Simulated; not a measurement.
# Quasiparticle gap of MoS2 (layers cut from the bulk crystal)

How far does one-shot GW move the PBEsol gap of MoS2 (layers cut from the bulk crystal)?

Method: PBEsol, then G0W0 on it, plane waves, PAW.

## (1) Starting point

The cell holds 3 atoms: 2 S and 1 Mo. Cell: a = 3.160 Å, b = 3.160 Å, c = 33.400 Å, α = 90.0°, β = 90.0°, γ = 120.0°. It derives from MoS2. Vacuum lies along c.

The start is a generated structure, not a measured one. At the settings of the band run the largest force is still 0.05 eV/Å. The default PAW set here is soft_2. Its files were made with PBE. The Coulomb interaction is cut off across the vacuum.

## (2) Relaxing the structure

The structure is relaxed first.

This step: DFT, PBEsol-D3(BJ), plane waves, PAW.

Input file input.yaml:

```yaml
crystal:
  lattice:
    - [3.1599999999, 0.0, 0.0]
    - [-1.58, 2.7366402759, 0.0]
    - [0.0, 0.0, 33.4]
  atoms:
    - { symbol: S, position: [0.75000033, 0.24999967, 0.4538750021] }
    - { symbol: Mo, position: [0.08333367, 0.91666633, 0.4999079373] }
    - { symbol: S, position: [0.75000033, 0.24999967, 0.5461249979] }
  periodic: [true, true, false]
kpoints:
  mp_grid: { grid: [9, 9, 1] }
hamiltonian:
  xc: pbesol
  dispersion: d3bj
scf:
  occupations: { method: fermi_dirac, width: 0.02 }
relax:
  f_tol: 0.01
  max_steps: 100
  cell: {}
```

Launch:

```bash
> dft run input.yaml --threads 3 --pin off --max-ram 92160MiB --backend cuda --events-out ev --progress --plain --runs-dir out --devices 1 --max-vram 13GiB
```

Numbers of over 12 decimals in the logs are rounded to 6 here.

Log:

```text
GPUs: using 1 of 1 available (devices: 1).
Engine: dft, x86_64-unknown-linux-gnu
Pseudopotentials: kind: paw
Pseudopotential: S, paw, valence charge 6, recommended cutoff 420 eV (normal), S.paw
Pseudopotential: Mo, paw, valence charge 14, recommended cutoff 420 eV (normal), Mo.paw
Functional definition: PBEsol
  exchange = pbesol_x
  correlation = pbesol_c
device memory: the entry about to start is reckoned to put 1.4 GiB on a device that reports 26.1 GiB free (of which the cap on the GPU budget leaves the run 13.0 GiB)
GPU FFT provider: cuFFT
GPU libraries: cuBLAS 13.8.2, cuFFT 12.4.0, cuSOLVER 12.3.4
Crystal: 3 atoms, lattice volume = 288.836 Å³
Basis set: ecut = 420 eV, 5583 PW (Γ), exchange–correlation on 48×48×450 points (8 copies of the dense FFT grid, shifted against one another)
Bands: 17, of which v1, the nominal top of the filled ones, is band 13 counted from 1 (12 counted from 0)
Symmetry: 6 space group operations
Space group: P3m1 (ITA 156), of the structure as read, at distance tolerance 6.6e-5 Å
k-points: 12 of 81 (time reversal used)
Non-local potential: S, projectors of the file, l = 0: 2, l = 1: 2, l = 2: 2
Non-local potential: Mo, projectors of the file, l = 0: 3, l = 1: 2, l = 2: 2, l = 3: 1
PAW form: soft (Blöchl's): semilocal exchange-correlation on the pseudo side does not see the compensation charge
PAW frozen core: S, regenerated for the run's functional, and the local potential with it (the file was generated under x = pbe(κ = 0.804, μ = 0.219515), c = pbe(β = 0.066725))
PAW frozen core: Mo, regenerated for the run's functional, and the local potential with it (the file was generated under x = pbe(κ = 0.804, μ = 0.219515), c = pbe(β = 0.066725))
PAW one-centre angular grid: S, 110 points (default); XC on 64 Gauss nodes
PAW one-centre angular grid: Mo, 590 points (default); XC on 64 Gauss nodes
Initial density: superposition of atomic densities (neutral atoms: chi_scale 0, normalization atom), corrected by the library's trained network
Initial wavefunctions: pseudopotential atomic-orbital guess
GPU buffer pool allocated for 129600 grid points (all kernels)
GPU transforms: local potential and band sums: pruned to the plane-wave sphere, on 24×24×225
Functional: x = pbesol(κ = 0.804, μ = 0.123457), c = pbesol(β = 0.046)
SCF iter   1: F=—  HF=-6670.863631 eV  |F-HF|=—  |Δ(HF+E_count)|=         —  Δρ=3.16e-3  dr2=3.84e-2  ethr=1.77e-3  ⟨swp⟩=15.8  Hψ=2156  notcnv=0
preconditioner: auto → Resta (q_TF=auto, 1.826 Å⁻¹)  ε∞=2.3  [insulator: Δε(μ)=1.599 eV  Ē_g=8.179 eV  σ=0.020 eV  W_gap=1.00  n_scr=18 (ndim 8)  ℏωp=9.3 eV  f_vac=0.788  D(μ)=0.00/eV (n_scr^D=0)  ε∞_Penn≈2.3  vacuum switching on, ρ_ref=4.9e-3 e/Å³]
SCF iter   2: F=—  HF=-6670.869196 eV  |F-HF|=—  |Δ(HF+E_count)|=   5.56e-3  Δρ=2.49e-3  dr2=3.54e-2  ethr=1.48e-4  ⟨swp⟩=4.3  Hψ=595  notcnv=0
SCF iter   3: F=—  HF=-6670.864732 eV  |F-HF|=—  |Δ(HF+E_count)|=   4.46e-3  Δρ=1.18e-3  dr2=1.79e-3  ethr=1.36e-4  ⟨swp⟩=2.8  Hψ=333  notcnv=0
SCF iter   4: F=—  HF=-6670.866847 eV  |F-HF|=—  |Δ(HF+E_count)|=   2.11e-3  Δρ=3.29e-4  dr2=5.60e-4  ethr=6.90e-6  ⟨swp⟩=3.1  Hψ=493  notcnv=0
SCF iter   5: F=—  HF=-6670.866864 eV  |F-HF|=—  |Δ(HF+E_count)|=   1.71e-5  Δρ=1.51e-4  dr2=3.71e-4  ethr=2.15e-6  ⟨swp⟩=3.0  Hψ=345  notcnv=0
SCF iter   6: F=—  HF=-6670.866861 eV  |F-HF|=—  |Δ(HF+E_count)|=   2.43e-6  Δρ=1.16e-4  dr2=9.68e-5  ethr=1.43e-6  ⟨swp⟩=3.1  Hψ=360  notcnv=0
SCF iter   7: F=—  HF=-6670.866888 eV  |F-HF|=—  |Δ(HF+E_count)|=   2.69e-5  Δρ=1.85e-5  dr2=1.50e-6  ethr=3.72e-7  ⟨swp⟩=2.9  Hψ=339  notcnv=0
SCF iter   8: F=—  HF=-6670.866890 eV  |F-HF|=—  |Δ(HF+E_count)|=   1.63e-6  Δρ=1.02e-5  dr2=2.04e-7  ethr=5.76e-9  ⟨swp⟩=3.1  Hψ=453  notcnv=0
SCF iter   9: F=-6670.866890 eV  HF=-6670.866890 eV  |F-HF|=3.75e-8  |Δ(HF+E_count)|=   1.56e-8  Δρ=3.51e-6  dr2=4.58e-8  ethr=3.85e-10  ⟨swp⟩=7.2  Hψ=1031  notcnv=0
SCF 1 converged in 9 iterations: F = -6670.866890 eV  dr2 = 4.58e-8
  greatest PAW one-centre occupation: 0.999 electrons in one spin orbital (limit 2), on the Mo atom at site 1 (counted from 0), in its partial waves of l = 0
relax step   1: F+E_penalty+E_count = -6670.86688975 eV  Δ(F+E_penalty+E_count) = +0.000e0 eV  max|allowed force component| = 2.173e-1 eV/Å  Δτ_max = 0.0000 Å  P = -2.017 N/m  Ω = 288.836 Å³  fix = [c, alpha, beta]  reactions: c -0.000 N/m  (9 SCF iters, dr2 threshold 1.00e-7 eV, accepted)
[...]
relax step   2: F+E_penalty+E_count = -6670.87905830 eV  Δ(F+E_penalty+E_count) = -1.217e-2 eV  max|allowed force component| = 2.857e-1 eV/Å  Δτ_max = 0.0454 Å  P = +0.474 N/m  Ω = 277.694 Å³  energy of the carried Pulay correction = +1.671e-4 eV  fix = [c, alpha, beta]  reactions: c +0.000 N/m  (9 SCF iters, dr2 threshold 3.00e-7 eV, accepted)
[...]
relax step   3: F+E_penalty+E_count = -6670.88616992 eV  Δ(F+E_penalty+E_count) = -7.112e-3 eV  max|allowed force component| = 2.589e-2 eV/Å  Δτ_max = 0.0202 Å  P = -0.119 N/m  Ω = 281.189 Å³  energy of the carried Pulay correction = +1.140e-4 eV  fix = [c, alpha, beta]  reactions: c -0.000 N/m  (8 SCF iters, dr2 threshold 3.00e-7 eV, accepted)
[...]
relax step   4: F+E_penalty+E_count = -6670.88621387 eV  Δ(F+E_penalty+E_count) = -4.396e-5 eV  max|allowed force component| = 3.290e-3 eV/Å  Δτ_max = 0.0007 Å  P = -0.019 N/m  Ω = 281.011 Å³  energy of the carried Pulay correction = +1.167e-4 eV  fix = [c, alpha, beta]  reactions: c -0.000 N/m  (6 SCF iters, dr2 threshold 4.19e-8 eV, accepted)
[...]
relax step   5: F+E_penalty+E_count = -6670.88609378 eV  Δ(F+E_penalty+E_count) = +1.201e-4 eV  max|allowed force component| = 3.271e-3 eV/Å  Δτ_max = 0.0000 Å  P = -0.019 N/m  Ω = 281.011 Å³  fix = [c, alpha, beta]  reactions: c -0.000 N/m  stress off target by 1.91e-2 N/m on what of the cell is left free  SCF on the basis re-selected at this cell (its energy is not comparable with the rows above)  (8 SCF iters)
basis re-selected at this cell: Δ(F+E_penalty+E_count) = +1.201e-4 eV, ΔP = -0.000 N/m vs the last step (what re-selecting the basis moved, of the pressure what is left beyond the Pulay correction that the steps carried, after the strain that the cell walked since its last selection, with what the two solves' SCF thresholds leave and, on support functions, any second-order correction that the steps lacked; it is no m [...]
SCF converged after 8 iterations
Free energy (F): -6670.886094 eV
Harris-Foulkes:  -6670.886094 eV  (|F-HF|=8.00e-11)
Internal energy: -6670.886094 eV  (E = F + TS)
E sigma→0 (E₀):  -6670.886094 eV
Fermi energy:    -4.989517 eV
--- Per-component energies (eV) ---
  E_band       = -576.473442
  E_kinetic    = 657.634928
  E_local      = -52104.120981  (includes V_loc(G=0)·N_el)
  E_nonlocal   = 201.464421
  E_hartree    = 25614.204018
  E_xc         = -376.064198
  E_vxc        = -405.044455  (∫ρ·V_xc dr)
  E_paw        = -4311.981025  (= ΣΔE_a)
  E_vpaw       = -154.815534  (= ΣTr[D̂ρ^β])
  E_aug_tail   = 0.000033  (compensation charges beyond the density's cutoff)
  E_ewald      = 23648.392954
  E_disp       = -0.749441  (pairwise vdW)
  E_core_change = 0.333198  (= ΣΔE_core)
  E_smearing   = -0.000000  (= −TS)
  E_closure    = 0.000000  (closes the sum)
  Σ components = -6670.886094   (vs F -6670.886094, Δ=0.00e0)
--- Forces (eV/Å), atoms counted from 1 ---
  atom   1  S      0.00000000    -0.00000000     0.00224536
  atom   2  Mo     0.00000000    -0.00000000     0.00102559
  atom   3  S      0.00000000    -0.00000000    -0.00327081
  max |Σ_I F_I| component: 1.45e-7 eV/Å
--- 2D stress c σ (N/m, compression-positive) ---
       -0.019128       0.000000       0.000000
        0.000000      -0.019128      -0.000000
        0.000000      -0.000000      -0.000000
  P = ½ c Tr σ = -0.0191 N/m
--- Band table (eV; the first three rows and the last of 12) ---
  k-point 0: bands = [... 9 lower, -7.8750, -7.3541, -7.3541, -6.1013, -2.9855, -2.9855, -2.7230, -2.7230]
  k-point 1: bands = [... 9 lower, -8.3217, -7.6549, -7.0176, -6.1755, -3.2442, -3.2004, -2.9403, -2.6625]
  k-point 2: bands = [... 9 lower, -8.2619, -7.7810, -7.1946, -6.6074, -3.7530, -3.3447, -3.0281, -2.0579]
  k-point 11: bands = [... 9 lower, -9.5147, -8.9436, -8.1761, -5.9366, -4.0413, -2.9300, -2.1769, -0.7013]
--- Relaxed structure (4 steps of the walk, 4 accepted, 1 SCFs on fresh bases) ---
  F+E_penalty+E_count = -6670.88609378 eV   max|allowed force component| = 3.271e-3 eV/Å   (the final SCF, on the basis selected at the relaxed cell)
  cell:  # Å, volume = 281.0110 Å³
    - [3.116902, 2.847376583720288e-11, 0]
    - [-1.558451, 2.699316, 0]
    - [0, 0, 33.4]
  atoms:
    - { symbol: S, position: [0.75, 0.250000, 0.453139] }
    - { symbol: Mo, position: [0.083333, 0.916667, 0.499969] }
    - { symbol: S, position: [0.75, 0.250000, 0.546800] }
```

The job ended after 17 s (1 × NVIDIA H100 80GB HBM3 (shared by 6 runs) with 3 threads of AMD EPYC 7R13 (Zen 3), shared host; peak memory 0.98 GiB).

Relaxation path:

| step | energy less that of the first step (eV) | largest force component (eV/Å) | volume (Å³) |
| --- | --- | --- | --- |
| 1 | 0.0000 | 0.2173 | 288.84 |
| 2 | -0.0122 | 0.2857 | 277.69 |
| 3 | -0.0193 | 0.0259 | 281.19 |
| 4 | -0.0193 | 0.0033 | 281.01 |
| 5* | -0.0192 | 0.0033 | 281.01 |

Relaxation steps marked * repeat the geometry before them on a plane-wave basis chosen anew for their cell, so energy and pressure can jump there.

The run keeps the 6 symmetry operations that it works with, so distortions that break them were not tested.

| cell as run | before | after | change |
| --- | --- | --- | --- |
| a (Å) | 3.160 | 3.117 | -1.4 % |
| b (Å) | 3.160 | 3.117 | -1.4 % |

The atoms that moved most (Å, along periodic axes as changes of fractional coordinates times the final cell, across vacuum about the mean position):

| atom | dx | dy | dz | length |
| --- | --- | --- | --- | --- |
| S1 | 0.000 | 0.000 | -0.025 | 0.025 |
| S3 | 0.000 | 0.000 | 0.023 | 0.023 |

Final coordinates:

```xyz
3
Lattice="3.1169 0.0000 0.0000 -1.5585 2.6993 0.0000 0.0000 0.0000 33.4000" Properties=species:S:1:pos:R:3
S     1.9481    0.6748   15.1349
Mo   -1.1688    2.4744   16.6990
S     1.9481    0.6748   18.2631
```

The program's warnings for this run: band table not solved further.

## (3) Bands along the symmetry lines

Levels along a band path and on the mesh show where this functional puts the band edges.

This step: DFT, PBEsol, plane waves, PAW.

The cell differs from the one that the last finished run ended in (c 33.400 → 29.500 Å).

Input file input.yaml:

```yaml
crystal:
  lattice:
    - [3.1169016631, 0.0, 0.0]
    - [-1.5584508316, 2.6993160213, 0.0]
    - [0.0, 0.0, 29.5]
  atoms:
    - { symbol: S, position: [0.75, 0.25, 0.4469784991] }
    - { symbol: Mo, position: [0.0833333333, 0.9166666667, 0.499998919] }
    - { symbol: S, position: [0.75, 0.25, 0.5530215009] }
  periodic: [true, true, false]
kpoints:
  mp_grid: { grid: [9, 9, 1] }
  band_path:
    path:
      - [0, 0, 0]
      - [0.5, 0, 0]
      - [0.3333333333333, 0.3333333333333, 0]
      - [0, 0, 0]
    npoints: 10
hamiltonian:
  xc: pbesol
scf:
  occupations: { method: fermi_dirac, width: 0.02 }
  n_extra_bands: 5
output:
  eigenvalues: true
  forces: true
  stress: true
  write_density: true
  write_potential: true
  elf: true
  volumetric_format: npy
```

Log:

```text
Warning: the atoms were moved onto the symmetric positions of the space group found under crystal.symmetry.tolerance 1.0e-5 (fractional; no operation is sought that the atoms, as they stand in a round, miss by more than twice it, and no atom is moved by as much as it), and the run uses the moved positions. Before a round's move an operation carried an atom to 4.25e-5 Å from where it should land, the largest such dist [...]
[...]
GPUs: using 1 of 1 available (devices: 1).
[...]
GPU FFT provider: cuFFT
GPU libraries: cuBLAS 13.8.2, cuFFT 12.4.0, cuSOLVER 12.3.4
Crystal: 3 atoms, lattice volume = 248.198 Å³
Basis set: ecut = 420 eV, 4803 PW (Γ), exchange–correlation on 48×48×400 points (8 copies of the dense FFT grid, shifted against one another)
Bands: 18, of which v1, the nominal top of the filled ones, is band 13 counted from 1 (12 counted from 0)
Symmetry: 12 space group operations
[...]
k-points: 12 of 81 (time reversal used)
[...]
GPU buffer pool allocated for 115200 grid points (all kernels)
[...]
SCF iter   1: F=—  HF=-6670.133663 eV  |F-HF|=—  |Δ(HF+E_count)|=         —  Δρ=3.44e-3  dr2=4.02e-2  ethr=1.77e-3  ⟨swp⟩=17.1  Hψ=2359  notcnv=0
[...]
SCF iter   8: F=-6670.136654 eV  HF=-6670.136654 eV  |F-HF|=5.53e-9  |Δ(HF+E_count)|=   4.77e-8  Δρ=7.64e-7  dr2=7.48e-10  ethr=3.85e-10  ⟨swp⟩=26.0  Hψ=2553  notcnv=0
SCF 1 converged in 8 iterations: F = -6670.136654 eV  dr2 = 7.48e-10
[...]
NSCF: frozen V_eff on 31 k-points, pencils in batches of 32, up to order 80
SCF converged after 8 iterations
Free energy (F): -6670.136654 eV
[...]
Internal energy: -6670.136654 eV  (E = F + TS)
E sigma→0 (E₀):  -6670.136654 eV
Fermi energy:    -4.989515 eV
[...]
--- Forces (eV/Å), atoms counted from 1 ---
  atom   1  S     -0.00000000     0.00000000    -0.05034272
  atom   2  Mo     0.00000000     0.00000000     0.00000000
  atom   3  S      0.00000000     0.00000000     0.05034272
  max |Σ_I F_I| component: 7.86e-17 eV/Å
--- 2D stress c σ (N/m, compression-positive) ---
        1.454806       0.000000       0.000000
        0.000000       1.454806       0.000000
        0.000000       0.000000       0.000000
  P = ½ c Tr σ = 1.4548 N/m
--- Band table (eV; the first three rows and the last of 12) ---
  k-point 0: bands = [... 9 lower, -7.8750, -7.3541, -7.3541, -6.1013, -2.9855, -2.9855, -2.7230, -2.7230, ... 1 higher]
  k-point 1: bands = [... 9 lower, -8.3217, -7.6549, -7.0176, -6.1754, -3.2442, -3.2004, -2.9403, -2.6625, ... 1 higher]
  k-point 2: bands = [... 9 lower, -8.2619, -7.7810, -7.1946, -6.6074, -3.7530, -3.3447, -3.0281, -2.0579, ... 1 higher]
  k-point 11: bands = [... 9 lower, -9.5147, -8.9436, -8.1761, -5.9366, -4.0413, -2.9300, -2.1769, -0.7013, ... 1 higher]
```

The job ended after 9.3 s (1 × NVIDIA H100 80GB HBM3 (shared by 6 runs) with 3 threads; peak memory 1 GiB; 5.9 s of CPU time).

This step gave:

```yaml
filled_bands: 13
gap: 1.895 eV
valence_top_at: K
conduction_bottom_at: K
least_direct_gap: 1.895 eV
cell_height: 29.5 Å
thickness_between_outer_atoms: 3.128 Å
ionisation_potential_top_face: 5.937 eV
electron_affinity_top_face: 4.041 eV
```

Over mesh and path the gap is 1.895 eV, direct, at k = (0.333, 0.333, 0.000). The program's warnings for this run: structure snapped to symmetry.

The electronic bands at the labelled points (eV, zero at the top of the highest nominally filled band):

| point | band 10 | band 11 | band 12 | band 13 | band 14 | band 15 | band 16 | band 17 |
| --- | --- | --- | --- | --- | --- | --- | --- | --- |
| Γ | -1.94 | -1.42 | -1.42 | -0.16 | 2.95 | 2.95 | 3.21 | 3.21 |
| halfway | -2.48 | -1.68 | -1.37 | -0.82 | 2.18 | 2.51 | 3.05 | 4.01 |
| M | -3.20 | -1.99 | -0.83 | -0.68 | 2.49 | 2.97 | 3.96 | 4.52 |
| halfway | -3.24 | -2.38 | -1.97 | -0.30 | 2.36 | 3.28 | 3.54 | 4.61 |
| K | -3.58 | -3.01 | -2.24 | 0.00 | 1.90 | 3.01 | 3.76 | 5.24 |
| halfway | -3.31 | -1.94 | -1.03 | -0.82 | 1.93 | 2.63 | 2.79 | 4.40 |
| Γ | -1.94 | -1.42 | -1.42 | -0.16 | 2.95 | 2.95 | 3.21 | 3.21 |

Valence density in the ca plane at fractional y = 0.250, with atoms of S within 0.2 Å of it. It is the smooth field of the valence electrons, not physical close to the nuclei.

Ten even steps from '0' (0.0 e/Å³) to '9' (1.2 e/Å³), each cell a mean:
```
00000000000000000269896322589983100000000000
00000000000000000387277422683495100000000000
00000000000000000278587322596794100000000000
00000000000000000147885323478852000000000000
00000000000000000012333344333320000000000000
00000000000000000001122476321100000000000000
00000000000000000001222465322110000000000000
00000000000000000124654333356531000000000000
```
Columns run along c (16.0 Å, from fractional 0.20 to 0.74 of the cell), rows up along a (3.1 Å). Atoms in or near the plane, at fractional coordinates: S at (0.45, 0.75), S at (0.55, 0.75).

ELF in the ca plane at fractional y = 0.250, with atoms of S within 0.2 Å of it. It is the smooth field of the valence electrons, not physical close to the nuclei.

Values, 5 rows by 16 columns, each cell a mean:
```
0.00 0.00 0.00 0.00 0.03 0.46 0.89 0.53 0.49 0.50 0.53 0.89 0.44 0.03 0.00 0.00
0.00 0.00 0.00 0.00 0.04 0.49 0.90 0.42 0.49 0.50 0.42 0.90 0.48 0.03 0.00 0.00
0.00 0.00 0.00 0.00 0.01 0.19 0.65 0.74 0.35 0.37 0.74 0.64 0.18 0.01 0.00 0.00
0.00 0.00 0.00 0.00 0.00 0.01 0.10 0.25 0.24 0.23 0.25 0.10 0.01 0.00 0.00 0.00
0.00 0.00 0.00 0.00 0.00 0.12 0.53 0.67 0.31 0.32 0.67 0.52 0.11 0.00 0.00 0.00
```
Columns run along c (16.0 Å, from fractional 0.20 to 0.74 of the cell), rows up along a (3.1 Å). Atoms in or near the plane, at fractional coordinates: S at (0.45, 0.75), S at (0.55, 0.75).

(Continued in part 2 of 2.)

[Paths, hosts, dates, memory and timing lines, banners, echoed tables and standing remarks are left out of the program output.]

[Logs are printed without paths, hosts, clocks, repeated set-up lines and the standing remarks that a program may print on its own settings, such as how far it seeks lower states.]

[Runs of the session that timed out or met a known fault of the program may be left out.]

[Cells called generated may have been cut or substituted from an entry of the Crystallography Open Database or the Materials Project.]

[Hosts, paths, dates, database ids (printed as entryN), source tags and the programs' standing remarks are cut or masked in the printed files.]
